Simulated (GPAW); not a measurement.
# Energy-loss spectra of AgI (Iodargyrite) at finite momentum

What would EELS show for AgI (Iodargyrite) at finite q? The cell comes from an older database entry, whose edges can differ from later determinations, mostly by under a per cent.

Program: GPAW 26.7.0. Level of theory: DFT, PBE, plane-wave PAW (GPAW data sets), scalar-relativistic, RPA, finite momentum transfer. Results are calculated unless marked as measured.

The database entry behind the starting cell is an old determination (1935), so it need not match the best structure at ambient conditions.

### 1. The structure

It takes space group P6_3mc (No. 186, hexagonal). Conventional cell: a = 4.590 Å, b = 4.590 Å, c = 7.520 Å, α = 90.00°, β = 90.00°, γ = 120.00°. Nearest to I lie 4 Ag at 2.78 to 2.82 Å. Nearest to Ag lie 4 I at 2.78 to 2.82 Å. Farther neighbours and most contacts between anions are not listed.

As a file:

```cif
data_structure
_symmetry_space_group_name_H-M 'P 1'
_symmetry_Int_Tables_number 1
_cell_length_a 4.5900
_cell_length_b 4.5900
_cell_length_c 7.5200
_cell_angle_alpha 90.000
_cell_angle_beta 90.000
_cell_angle_gamma 120.000
_cell_volume 137.21
loop_
_atom_site_label
_atom_site_type_symbol
_atom_site_fract_x
_atom_site_fract_y
_atom_site_fract_z
_atom_site_occupancy
I1 I 0.33333 0.66667 0.50000 1
I2 I 0.66667 0.33333 0.00000 1
Ag3 Ag 0.33333 0.66667 0.13000 1
Ag4 Ag 0.66667 0.33333 0.63000 1
```

### 2. Ground state

First the ground state: is it a metal or has it a gap?

This step: DFT, PBE, plane-wave PAW (GPAW data sets), scalar-relativistic, ground state (GPAW 26.7.0).

The input, gs.py:

```python
from ase import Atoms
from ase.dft.bandgap import bandgap
from gpaw import GPAW, PW, FermiDirac

atoms = Atoms(['I', 'I', 'Ag', 'Ag'],
              cell=[[4.590000000017, 0.000000000000, 0.000000000000],
                    [-2.295000000008, 3.975056603385, 0.000000000000],
                    [0.000000000000, 0.000000000000, 7.520000000000]],
              scaled_positions=[[0.333333333333, 0.666666666667, 0.500000000000],
                                [0.666666666667, 0.333333333333, 0.000000000000],
                                [0.333333333333, 0.666666666667, 0.130000000000],
                                [0.666666666667, 0.333333333333, 0.630000000000]],
              pbc=[True, True, True])
atoms.calc = GPAW(mode=PW(500), xc='PBE', kpts={'size': (6, 6, 3), 'gamma': True},
                  occupations=FermiDirac(0.05), maxiter=150, txt='gs.txt')
print('energy (eV)', atoms.get_potential_energy())
print('Fermi level (eV)', atoms.calc.get_fermi_level())
print('valence electrons', atoms.calc.get_number_of_electrons())
print('gap (eV)', bandgap(atoms.calc, output=None)[0])
print('direct gap (eV)', bandgap(atoms.calc, direct=True, output=None)[0])
atoms.calc.write('gs.gpw')
```

Launch:

```sh
OMP_NUM_THREADS=1 python gs.py
```

Numbers of over 12 decimals in the logs are rounded to 6 here.

The program printed:

```text
__  _  _
 | _ |_)|_||  |
 |__||  | ||/\| - 26.7.0

Versions:
  Python: 3.12.14
  ASE:    3.29.0
  Numpy:  2.5.5
  Scipy:  1.18.1
  Libxc:  7.0.0

Input parameters:
  mode=PW(ecut=500.0),
  kpts=MonkhorstPack(size=(6, 6, 3), gamma=True),
  maxiter=150,
  occupations=Occupations(name='fermi-dirac', width=0.05, fixmagmom=False),
  xc=XC(name='PBE')

Diagonalizing LCAO Hamiltonian
Converting LCAO to pw mode

            Ag
[...]
|         16 |         0.022 |     2.000 |
|         17 |         0.022 |     2.000 |
[...]
|         30 |         9.726 |     0.000 |
|         31 |        10.374 |     0.000 |

Gap: 1.374 eV
Transition (v -> c):
  (s=0, k=0, n=23, [0.00, 0.00, 0.00]) -> (s=0, k=0, n=24, [0.00, 0.00, 0.00])
No difference between direct/indirect transitions

--- standard output ---
energy (eV) -9.712123
Fermi level (eV) 3.729205
valence electrons 48.0
gap (eV) 1.373721
direct gap (eV) 1.373721
[key lines of the parts left out:]
Converged in 8 steps
Free energy:      -9.712123
dipole moment: (0.000021, 0.000036, -39.886047)  # |e|*Ang
```

It took 29 s on 1 thread of Arm Neoverse V1, shared host; peak memory 0.2 GiB.

Read-outs, printed or worked out from the files:

| Item | Value |
| --- | --- |
| energy | -9.712 eV |
| Fermi energy | 3.729 eV |
| gap on the k-mesh | 1.374 eV |
| direct gap on the mesh | 1.374 eV |
| electrons | 48 |

There is a gap, 1.37 eV on this mesh (points off the mesh can give less).

### 3. Bands for the response

At the fixed density, many empty bands are solved on the mesh of the response, since the spectrum sums over them.

This step: DFT, PBE, plane-wave PAW (GPAW data sets), scalar-relativistic, bands at fixed density (GPAW 26.7.0).

The input, nscf.py:

```python
from ase.dft.bandgap import bandgap
from gpaw import GPAW, FermiDirac

calc = GPAW('gs.gpw').fixed_density(kpts={'size': (8, 8, 4), 'gamma': True}, nbands=93, convergence={'bands': 87},
                                    occupations=FermiDirac(0.001), txt='nscf.txt')
print('gap (eV)', bandgap(calc, output=None)[0])
print('direct gap (eV)', bandgap(calc, direct=True, output=None)[0])
print('top band over the Fermi level (eV)', min(calc.get_eigenvalues(kpt=k)[86] for k in range(len(calc.get_ibz_k_points()))) - calc.get_fermi_level())
calc.write('full.gpw', mode='all')
```

Launch:

```sh
OMP_NUM_THREADS=1 python nscf.py
```

The program printed:

```text
Diagonalizing LCAO Hamiltonian
Converting LCAO to pw mode
convergence criteria:
- Maximum integral of absolute [eigenst]ate change: 4e-08 eV^2 / valence electron
maximum number of iterations: 150

SCF iterations
|iter     |      energy | eigst |  dens |
|iter:   1||             | +3.58 |       |
|iter:   2||             | +2.31 |       |
|iter:   3||             | +1.33 |       |
[...]
|iter:  16||             | -6.84 |       |
|iter:  17||             | -7.20 |       |
|iter:  18||             | -7.47c|       |
SCF steps: 18
  __  _  _
 | _ |_)|_||  |
 |__||  | ||/\| - 26.7.0

Versions:
  Python: 3.12.14
  ASE:    3.29.0
  Numpy:  2.5.5
  Scipy:  1.18.1
  Libxc:  7.0.0

Input parameters:
  mode=PW(ecut=500.0),
  convergence={'bands': 87},
  gpts=array([24, 24, 40]),
  kpts=MonkhorstPack(size=(8, 8, 4), gamma=True),
  maxiter=150,
  nbands=93,
  occupations=Occupations(name='fermi-dirac', width=0.001, fixmagmom=False),
  parallel={},
  xc=XC(name='PBE')

--- standard output ---
gap (eV) 1.373721
direct gap (eV) 1.373721
top band over the Fermi level (eV) 30.345981
```

Run time: 5.9 min. Hardware: 1 thread; peak memory 0.39 GiB.

### 4. Loss at finite momentum

At finite momentum transfer the loss function −Im 1/ε shows plasmons and single-particle transitions.

This step: DFT, PBE, plane-wave PAW (GPAW data sets), scalar-relativistic, RPA, finite momentum transfer (GPAW 26.7.0).

The input, eels.py:

```python
import numpy as np
from gpaw.response.df import DielectricFunction

df = DielectricFunction('full.gpw', frequencies={'type': 'nonlinear', 'domega0': 0.03, 'omega2': 8},
                        ecut=60,
                        eta=0.15,
                        nbands=87,
                        txt='df.txt')
for i, q_c in enumerate([[0.1250000000, 0.0000000000, 0.0000000000], [0.2500000000, 0.0000000000, 0.0000000000], [0.5000000000, 0.0000000000, 0.0000000000]]):
    df.get_eels_spectrum(xc='RPA', q_c=np.array(q_c), filename=f'eels_{i}.csv')
```

Launch:

```sh
OMP_NUM_THREADS=1 python eels.py
```

The program printed:

```text
Using integrator: PointIntegrator
NonLinearFrequencyDescriptor(from 0.000 to 88.070 eV, 529 points)
Nonperiodic BCs:  [False False False]
Using integrator: PointIntegrator
NonLinearFrequencyDescriptor(from 0.000 to 88.070 eV, 529 points)
Nonperiodic BCs:  [False False False]

Calculating chi0 body with:
    Ground state adapter containing:
    Number of spins: 1
    Number of kpoints: 256
    Number of irreducible kpoints: 35
    Number of completely occupied states: 24
    Number of partially occupied states: 24

    Linear response parametrization:
    q_c: [0.125, 0.0, 0.0]
    Number of frequency points: 529
    Planewave cutoff: 60.0
    Number of bands: 87
    Number of planewaves: 141
    Broadening (eta): 0.15

Integrating chi0 body.

Symmetries of q_c:
    Direct symmetries (Uq -> q): 2
    Indirect symmetries (TUq -> q): 0
In total 2 allowed symmetries.

144 groups of equivalent kpoints. 43.75% reduction.

Integral kind: spectral function
```

It took 4.1 min on 1 thread; peak memory 0.76 GiB.

Numbers from this step:

| Item | Value |
| --- | --- |
| centre of weight of the strongest loss peak in the window | 17.24 eV |

The momentum lies along (0.87, 0.50, 0.00); shown as far as the bands summed reach, 30 eV. The loss function −Im 1/ε(q,E) by energy loss; read off at these points:

```tsv
energy loss (eV)	q = 0.20 Å⁻¹	q = 0.40 Å⁻¹	q = 0.79 Å⁻¹
0.0	0	0	0
1.0	0.00283	0.00191	0.00119
2.0	0.0332	0.00659	0.00279
3.0	0.0451	0.0349	0.00818
4.0	0.0870	0.0583	0.0315
5.0	0.142	0.125	0.103
6.0	0.141	0.145	0.115
7.0	0.192	0.160	0.141
8.0	0.241	0.232	0.201
9.0	0.368	0.360	0.269
10.0	0.541	0.515	0.377
11.0	0.669	0.628	0.474
12.0	0.910	0.860	0.512
12.3	1.04	0.883	0.500
13.0	0.962	0.792	0.533
13.5	1.07	0.947	0.662
14.0	0.976	0.912	0.695
15.0	0.908	0.869	0.662
16.0	0.888	0.877	0.728
17.0	0.967	0.925	0.786
17.4	1.10	1.04	0.825
18.0	1.02	0.980	0.874
19.0	0.912	0.919	0.906
20.0	0.835	0.873	0.869
21.0	0.851	0.862	0.864
22.0	0.805	0.800	0.809
23.0	0.804	0.759	0.708
24.0	0.664	0.675	0.664
25.0	0.622	0.599	0.644
26.0	0.560	0.555	0.589
27.0	0.546	0.538	0.543
28.0	0.531	0.512	0.497
29.0	0.542	0.533	0.536
```

### 5. Outcome

```yaml
centre_of_weight_of_the_strongest_loss_peak_in_the_window: 17.2 eV
```

At q = 0.20 Å⁻¹ the loss function has distinct maxima near 12.4 eV, 13.5 eV, 17.4 eV and 19.3 eV. Heights and fine structure depend on the k-mesh and the broadening typed. Spin-orbit coupling is left out although heavy atoms are present. The window ends at 30 eV, and stronger loss can lie above it. Excitons are missing, and the PBE gap sets the onset of loss too low as a rule.

[Machine, clock and banner lines and Python warnings are left out of the logs.]

[Logs are printed without paths, hosts, clocks, repeated set-up lines and the standing remarks that a program may print on its own settings, such as how far it seeks lower states.]

[Hosts, paths, dates, database ids (printed as entryN), source tags and the programs' standing remarks are cut or masked in the printed files.]
